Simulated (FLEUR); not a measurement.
# How the volume moves the moments of EuO

Wanted: the trend of the moments of EuO with the volume.

Program: FLEUR MaX-R8.1. Level of theory: LDA (VWN) with U = 6 eV on Eu f; all-electron FLAPW, Dirac cores, scalar-relativistic bands. Results are calculated unless marked as measured.

## 1. Starting point

It takes space group Fm-3m (No. 225, cubic). Conventional cell: a = 5.144 Å, b = 5.144 Å, c = 5.144 Å, α = 90.00°, β = 90.00°, γ = 90.00°. Nearest to Eu lie 6 O at 2.57 Å. Nearest to O lie 6 Eu at 2.57 Å. Farther neighbours and most contacts between anions are not listed.

## 2. Factor 1, start ferro +

The scan starts at the cell as given. The U counters the self-interaction that shrinks the moments of a localised shell.

All lengths change alike; the factor is that of the volume. Atoms keep their fractional places. Spheres, Kmax and the mesh are the same at all points, the spheres being those of the tightest cell. The file n_mmp_mat seeds the f occupations with whole cubic orbitals by Hund's first rule, so that the U acts from the first pass. inpgen writes inp.xml from crystal.txt; cutoffs, mixing, functional, smearing and local orbitals are then set in the file. The k list default-1 (kpts.xml, not shown) is a Γ-centred 8×8×8 mesh; where the ranks do not divide the number of points, some are split in two of half the weight.

inp.xml reads:

```
<?xml version="1.0" encoding="UTF-8" standalone="no"?>
<fleurInput fleurInputVersion="0.39">
   <comment>
      EuO
   </comment>
   <calculationSetup>
      <cutoffs Kmax="3.66" Gmax="11.0" GmaxXC="11.0" numbands="0"/>
      <scfLoop itmax="110" minDistance="0.0001" maxIterBroyd="15" imix="Anderson" alpha="0.05" precondParam="0.0" spinf="2.0" sdNocoIR="T"/>
      <coreElectrons ctail="T" frcor="F" kcrel="0" coretail_lmax="0"/>
      <xcFunctional name="vwn" relativisticCorrections="F"/>
      <magnetism jspins="2"/>
      <soc l_soc="F" theta="0.0" phi="0.0" spav="F"/>
      <expertModes spex="0" secvar="F"/>
      <geometryOptimization l_f="F" forcealpha="1.0" forcemix="BFGS" epsdisp="0.00001" epsforce="0.00001"/>
      <ldaU l_linMix="F" mixParam="0.05" spinf="1.0"/>
   </calculationSetup>
   <cell>
      <bzIntegration valenceElectrons="23.0" mode="hist" fermiSmearingEnergy="0.00183747">
         <kPointListSelection listName="default-1"/>
         <xi:include xmlns:xi="http://www.w3.org/2001/XInclude" href="kpts.xml"> </xi:include>
      </bzIntegration>
      <xi:include xmlns:xi="http://www.w3.org/2001/XInclude" href="sym.xml"> </xi:include>
      <bulkLattice scale="1.0">
         <bravaisMatrix>
            <row-1>    0.0000000000000000     4.8602811061649698     4.8602811061649698</row-1>
            <row-2>    4.8602811061649698     0.0000000000000000     4.8602811061649698</row-2>
            <row-3>    4.8602811061649698     4.8602811061649698     0.0000000000000000</row-3>
         </bravaisMatrix>
      </bulkLattice>
   </cell>
   <atomSpecies>
      <species name="Europium (7.000" element="Eu" atomicNumber="63">
         <mtSphere radius="2.8" gridPoints="925" logIncrement="0.014"/>
         <atomicCutoffs lmax="10" lnonsphr="8"/>
         <electronConfig flipSpins="F">
            <coreConfig>(1s1/2) (2s1/2) (2p1/2) (2p3/2) (3s1/2) (3p1/2) (3p3/2) (4s1/2) (3d3/2) (3d5/2) (4p1/2) (4p3/2) (4d3/2) (4d5/2)</coreConfig>
            <valenceConfig>(5s1/2) (5p1/2) (5p3/2) (6s1/2) (4f5/2) (4f7/2)</valenceConfig>
            <stateOccupation state="(4f5/2)" spinUp="3.0" spinDown="0.0"/>
            <stateOccupation state="(4f7/2)" spinUp="4.0" spinDown="0.0"/>
         </electronConfig>
         <energyParameters s="6" p="6" d="5" f="4"/>
         <ldaU l="3" U="6.0" J="0.0" l_amf="F"/>
         <lo type="SCLO" l="0" n="5" eDeriv="0"/>
         <lo type="SCLO" l="1" n="5" eDeriv="0"/>
      </species>
      <species name="Oxygen (O)" element="O" atomicNumber="8">
         <mtSphere radius="1.64" gridPoints="543" logIncrement="0.02"/>
         <atomicCutoffs lmax="6" lnonsphr="4"/>
         <electronConfig flipSpins="F">
            <coreConfig>(1s1/2)</coreConfig>
            <valenceConfig>(2s1/2) (2p1/2) (2p3/2)</valenceConfig>
            <stateOccupation state="(2p1/2)" spinUp="0.666667" spinDown="0.666667"/>
            <stateOccupation state="(2p3/2)" spinUp="1.333333" spinDown="1.333333"/>
         </electronConfig>
         <energyParameters s="2" p="2" d="3" f="4"/>
      </species>
   </atomSpecies>
   <atomGroups>
      <atomGroup species="Europium (7.000">
         <relPos label="                   1">.0000000000 .0000000000 .0000000000</relPos>
         <force calculate="T" relaxXYZ="TTT"/>
      </atomGroup>
      <atomGroup species="Oxygen (O)">
         <relPos label="                   2">1.000/2.000 1.000/2.000 1.000/2.000</relPos>
         <force calculate="T" relaxXYZ="TTT"/>
      </atomGroup>
   </atomGroups>
   <output dos="F" band="F" slice="F">
      <bandDOS minEnergy="-.5*Htr" maxEnergy="0.5*Htr" sigma="0.015" storeEVData="T"/>
      <plotting iplot="0" polar="F">
         <plot TwoD="T" vec1="  1.0  0.0  0.0" vec2="  0.0  1.0  0.0" vec3="  0.0  0.0  1.0" zero="  0.0  0.0  0.0" file="plot"/>
      </plotting>
      <moessbauerParams electricFieldGradient="F" isomerShift="F" coreHyperfine="F" valenceHyperfine="F"/>
   </output>
</fleurInput>
```

crystal.txt reads:

```
EuO
&input film=F cartesian=F /
0.00000000000  2.57195000000  2.57195000000
2.57195000000  0.00000000000  2.57195000000
2.57195000000  2.57195000000  0.00000000000
1.8897261246
1.0 1.0 1.0

2
63 0.00000000000  0.00000000000  0.00000000000 : 7.000
8 0.50000000000  0.50000000000  0.50000000000

&kpt div1=8 div2=8 div3=8 gamma=T /
```

Started as:

```
> OMP_NUM_THREADS=1 inpgen -f crystal.txt > inpgen.log  # inp.xml is then edited as shown
> OMP_NUM_THREADS=1 mpirun -n 8 fleur_MPI > fleur.log
```

What it wrote:

```text
Welcome to FLEUR        (www.flapw.de)
      MaX-Release 8.1          (www.max-centre.eu)

 ========== k-point set info ==========
 Selected k-point list: default-1
 k-point list type: mesh
 0 x 0 x 0
 Number of k points: 32

 ------------Calculation Setup---------------------------
 Number of MPI-tasks      :            8
 Number of PE/node        :            8
 Number of OMP-threads    :            1
 k-points in parallel     :            8
 pe's per k-point         :            1
 No of k-point loops      :            4
 Eigenvalue solver        :       lapack
 Number of basis functions:          212
 Approximate size of matrices (H+S) per k-point:         0.001 GB
 --------------------------------------------------------
 Iteration:     1   Distance:      19.31472621 me/bohr^3
 Iteration:     2   Distance:      15.80360858 me/bohr^3
 Iteration:     3   Distance:       6.35756298 me/bohr^3
 Iteration:     4   Distance:       5.77223963 me/bohr^3
 Iteration:     5   Distance:       3.82564402 me/bohr^3
 Iteration:     6   Distance:       0.91805583 me/bohr^3
 Iteration:     7   Distance:       0.61938101 me/bohr^3
 Iteration:     8   Distance:       0.13009859 me/bohr^3
 Iteration:     9   Distance:       0.11940986 me/bohr^3
 Iteration:    10   Distance:       0.09355995 me/bohr^3
 Iteration:    11   Distance:       0.04891490 me/bohr^3
 Iteration:    12   Distance:       0.00980846 me/bohr^3
 Iteration:    13   Distance:       0.01229809 me/bohr^3
 Iteration:    14   Distance:       0.00097373 me/bohr^3
 Iteration:    15   Distance:       0.00024900 me/bohr^3
 Iteration:    16   Distance:       0.00023575 me/bohr^3
 Iteration:    17   Distance:       0.00015049 me/bohr^3
 Iteration:    18   Distance:       0.00003071 me/bohr^3

 ********************************************************************
 Run finished successfully
 Stop message:
   all done
 ********************************************************************

--- out.xml (last complete iteration) ---
<iteration numberForCurrentRun="   18" overallNumber="   18">
         [... left out ...]
         <bandgap value="0.1842788268" units="eV"/>
         <sumValenceSingleParticleEnergies value="-1.6853352727" units="Htr"/>
         <FermiEnergy value="0.3076415209" units="Htr"/>
         <valenceDensity>
            <mtCharges spin="1">
               <mtCharge atomType="1" total="11.1187076" s="1.0482757" p="2.9495324" d="0.2353640" f="6.8763774"/>
               <mtCharge atomType="2" total="2.5491125" s="0.7981038" p="1.7473587" d="0.0031141" f="0.0004560"/>
            </mtCharges>
            <mtCharges spin="2">
               <mtCharge atomType="1" total="4.1749109" s="1.0398108" p="2.9169725" d="0.1721538" f="0.0367385"/>
               <mtCharge atomType="2" total="2.6375605" s="0.8042353" p="1.8316417" d="0.0014076" f="0.0002293"/>
            </mtCharges>
            <spinDependentCharge spin="1" total="15.0000000" interstitial="1.3321800" mtSpheres="13.6678200"/>
            <spinDependentCharge spin="2" total="8.0000000" interstitial="1.1875286" mtSpheres="6.8124714"/>
            <totalCharge value="23.0000000000"/>
         </valenceDensity>
         [... left out ...]
         <magneticMomentsInMTSpheres units="muBohr">
            <globalMagMoment atomType="1" vec="0.00000   0.00000   6.94380"/>
            <localMagMoment atomType="1" vec="0.00000   0.00000   6.94380"/>
            <globalMagMoment atomType="2" vec="0.00000   0.00000  -0.08845"/>
            <localMagMoment atomType="2" vec="0.00000   0.00000  -0.08845"/>
         </magneticMomentsInMTSpheres>
         [... left out ...]
         <totalEnergy value="   -10920.0418475997" units="Htr">
            <sumOfEigenvalues value="    -6701.5152610407">
               <coreElectrons value="-6699.8299257680"/>
               <valenceElectrons value="-1.6853352727"/>
            </sumOfEigenvalues>
            <densityCoulombPotentialIntegral value="-18241.1533258551"/>
            <densityEffectivePotentialIntegral value="-18565.4091079273"/>
            <chargeDenXCDenIntegral value="-244.4273096252"/>
            <FockExchangeEnergyValence value="0.0000000000"/>
            <FockExchangeEnergyCore value="0.0000000000"/>
         [... left out ...]
            <dftUCorrection value="-0.7447646666"/>
            <tkbTimesEntropy value="0.0000190220"/>
            <freeEnergy value="-10920.0418666218"/>
            <extrapolationTo0K value="-10920.0418571108"/>
         </totalEnergy>
         [... left out ...]
         <ldaUDensityMatrixConvergence>
            <distance spin="1" distance="0.000000"/>
            <distance spin="2" distance="0.000000"/>
         </ldaUDensityMatrixConvergence>
         <densityConvergence units="me/bohr^3">
            <chargeDensity spin="1" distance="0.0000181430"/>
            <chargeDensity spin="2" distance="0.0000206241"/>
            <overallChargeDensity distance="0.0000237858"/>
            <spinDensity distance="0.0000307129"/>
         </densityConvergence>
      </iteration>
```

It took 6.3 s on 8 MPI ranks of Arm Neoverse V2, shared host; peak memory 0.39 GiB.

This step gave:

```yaml
free_energy: -297149.4771 eV
program_s_band_gap_on_this_mesh_in_a_metal_only_a_level_spacing: 0.1843 eV
magnetization: 7 μB
final_state: ferromagnetic, with opposed induced moments
largest_moment: 6.944 μB
```

After 18 cycles the largest moment stands at 6.94 μB.

## 3. Factor 1, start antiferro q=(0,0,1/2) +-

The k list default-1 (kpts.xml, not shown) is a Γ-centred 8×8×4 mesh.

Changes to inp.xml since step 2:

```diff
@@ -17,3 +17,3 @@
    <cell>
-      <bzIntegration valenceElectrons="23.0" mode="hist" fermiSmearingEnergy="0.00183747">
+      <bzIntegration valenceElectrons="46.0" mode="hist" fermiSmearingEnergy="0.00183747">
          <kPointListSelection listName="default-1"/>
@@ -26,3 +26,3 @@
             <row-2>    4.8602811061649698     0.0000000000000000     4.8602811061649698</row-2>
-            <row-3>    4.8602811061649698     4.8602811061649698     0.0000000000000000</row-3>
+            <row-3>    9.7205622123299396     9.7205622123299396     0.0000000000000000</row-3>
          </bravaisMatrix>
@@ -39,2 +39,16 @@
             <stateOccupation state="(4f7/2)" spinUp="4.0" spinDown="0.0"/>
+         </electronConfig>
+         <energyParameters s="6" p="6" d="5" f="4"/>
+         <ldaU l="3" U="6.0" J="0.0" l_amf="F"/>
+         <lo type="SCLO" l="0" n="5" eDeriv="0"/>
+         <lo type="SCLO" l="1" n="5" eDeriv="0"/>
+      </species>
+      <species name="Europium (-7.000" element="Eu" atomicNumber="63">
+         <mtSphere radius="2.8" gridPoints="925" logIncrement="0.014"/>
+         <atomicCutoffs lmax="10" lnonsphr="8"/>
+         <electronConfig flipSpins="F">
+            <coreConfig>(1s1/2) (2s1/2) (2p1/2) (2p3/2) (3s1/2) (3p1/2) (3p3/2) (4s1/2) (3d3/2) (3d5/2) (4p1/2) (4p3/2) (4d3/2) (4d5/2)</coreConfig>
+            <valenceConfig>(5s1/2) (5p1/2) (5p3/2) (6s1/2) (4f5/2) (4f7/2)</valenceConfig>
+            <stateOccupation state="(4f5/2)" spinUp="0.0" spinDown="3.0"/>
+            <stateOccupation state="(4f7/2)" spinUp="0.0" spinDown="4.0"/>
          </electronConfig>
@@ -62,4 +76,9 @@
       </atomGroup>
+      <atomGroup species="Europium (-7.000">
+         <relPos label="                   2">.0000000000 .0000000000 1.000/2.000</relPos>
+         <force calculate="T" relaxXYZ="TTT"/>
+      </atomGroup>
       <atomGroup species="Oxygen (O)">
-         <relPos label="                   2">1.000/2.000 1.000/2.000 1.000/2.000</relPos>
+         <relPos label="                   3">1.000/2.000 1.000/2.000 1.000/4.000</relPos>
+         <relPos label="                   4">1.000/2.000 1.000/2.000 -1.000/4.000</relPos>
          <force calculate="T" relaxXYZ="TTT"/>
```

crystal.txt reads:

```
EuO
&input film=F cartesian=F /
0.00000000000  2.57195000000  2.57195000000
2.57195000000  0.00000000000  2.57195000000
5.14390000000  5.14390000000  0.00000000000
1.8897261246
1.0 1.0 1.0

4
63 0.00000000000  0.00000000000  0.00000000000 : 7.000
63 0.00000000000  0.00000000000  0.50000000000 : -7.000
8 0.50000000000  0.50000000000  0.25000000000
8 0.50000000000  0.50000000000  0.75000000000

&kpt div1=8 div2=8 div3=4 gamma=T /
```

What it wrote:

```text
[banner, memory and clock lines left out]
Welcome to FLEUR        (www.flapw.de)
      MaX-Release 8.1          (www.max-centre.eu)

 ========== k-point set info ==========
 Selected k-point list: default-1
 k-point list type: mesh
 0 x 0 x 0
 Number of k points: 80

 [... set-up left out ...]
 Iteration:     1   Distance:      19.23196838 me/bohr^3
 Iteration:     2   Distance:      15.77008200 me/bohr^3
 Iteration:     3   Distance:       6.35694505 me/bohr^3
 Iteration:     4   Distance:       5.70363761 me/bohr^3
 Iteration:     5   Distance:       3.76849812 me/bohr^3
 Iteration:     6   Distance:       0.96063494 me/bohr^3
 Iteration:     7   Distance:       0.89514443 me/bohr^3
 Iteration:     8   Distance:       0.43279137 me/bohr^3
 Iteration:     9   Distance:       0.08888243 me/bohr^3
 Iteration:    10   Distance:       0.02501334 me/bohr^3
 Iteration:    11   Distance:       0.01751309 me/bohr^3
 Iteration:    12   Distance:       0.00358482 me/bohr^3
 Iteration:    13   Distance:       0.00211669 me/bohr^3
 Iteration:    14   Distance:       0.00041329 me/bohr^3
 Iteration:    15   Distance:       0.00004576 me/bohr^3

 ********************************************************************
 Run finished successfully
 Stop message:
   all done
 ********************************************************************

--- out.xml (last complete iteration) ---
<iteration numberForCurrentRun="   15" overallNumber="   15">
         [... left out ...]
         <bandgap value="0.7337121827" units="eV"/>
         <sumValenceSingleParticleEnergies value="-3.3251232228" units="Htr"/>
         <FermiEnergy value="0.3082732688" units="Htr"/>
         [... left out ...]
         <magneticMomentsInMTSpheres units="muBohr">
            <globalMagMoment atomType="1" vec="0.00000   0.00000   6.92258"/>
            <globalMagMoment atomType="2" vec="0.00000   0.00000  -6.92258"/>
            <globalMagMoment atomType="3" vec="0.00000   0.00000   0.00000"/>
         </magneticMomentsInMTSpheres>
         [... left out ...]
         <totalEnergy value="   -21840.0823344932" units="Htr">
            <sumOfEigenvalues value="   -13402.7237770871">
               <coreElectrons value="-13399.3986538643"/>
               <valenceElectrons value="-3.3251232228"/>
            </sumOfEigenvalues>
         [... left out ...]
            <freeEnergy value="-21840.0823348746"/>
            <extrapolationTo0K value="-21840.0823346839"/>
         </totalEnergy>
         [... left out ...]
         <ldaUDensityMatrixConvergence>
            <distance spin="1" distance="0.000001"/>
            <distance spin="2" distance="0.000001"/>
         </ldaUDensityMatrixConvergence>
         <densityConvergence units="me/bohr^3">
            <chargeDensity spin="1" distance="0.0000238628"/>
            <chargeDensity spin="2" distance="0.0000238631"/>
            <overallChargeDensity distance="0.0000457596"/>
            <spinDensity distance="0.0000135584"/>
         </densityConvergence>
      </iteration>
```

It took 29 s on 8 MPI ranks; peak memory 0.68 GiB; 3.9 min of CPU time.

Spin moment in the muffin-tin sphere by atom:

```csv
atom,spin moment in the muffin-tin sphere (μB)
Eu1,6.92
Eu2,-6.92
O3,0.00
O4,0.00
```

This step gave:

| Property | Result |
| --- | --- |
| free energy | -594298.9161 eV |
| program's band gap on this mesh (in a metal only a level spacing) | 0.7337 eV |
| magnetization | 0 μB |
| final state | antiferromagnetic |

After 15 cycles the largest moment stands at 6.92 μB.

[end of part 1 of 2]

[Logs and program files are shortened in this print: banners, set-up blocks, solver, clock and traceback lines can be left out without a mark of their own.]

[Logs are printed without paths, hosts, clocks, repeated set-up lines and the standing remarks that a program may print on its own settings, such as how far it seeks lower states.]

[Hosts, paths, dates, database ids (printed as entryN), source tags and the programs' standing remarks are cut or masked in the printed files.]

[Where a cell is said to come from a database of computed structures, the database is the Materials Project.]
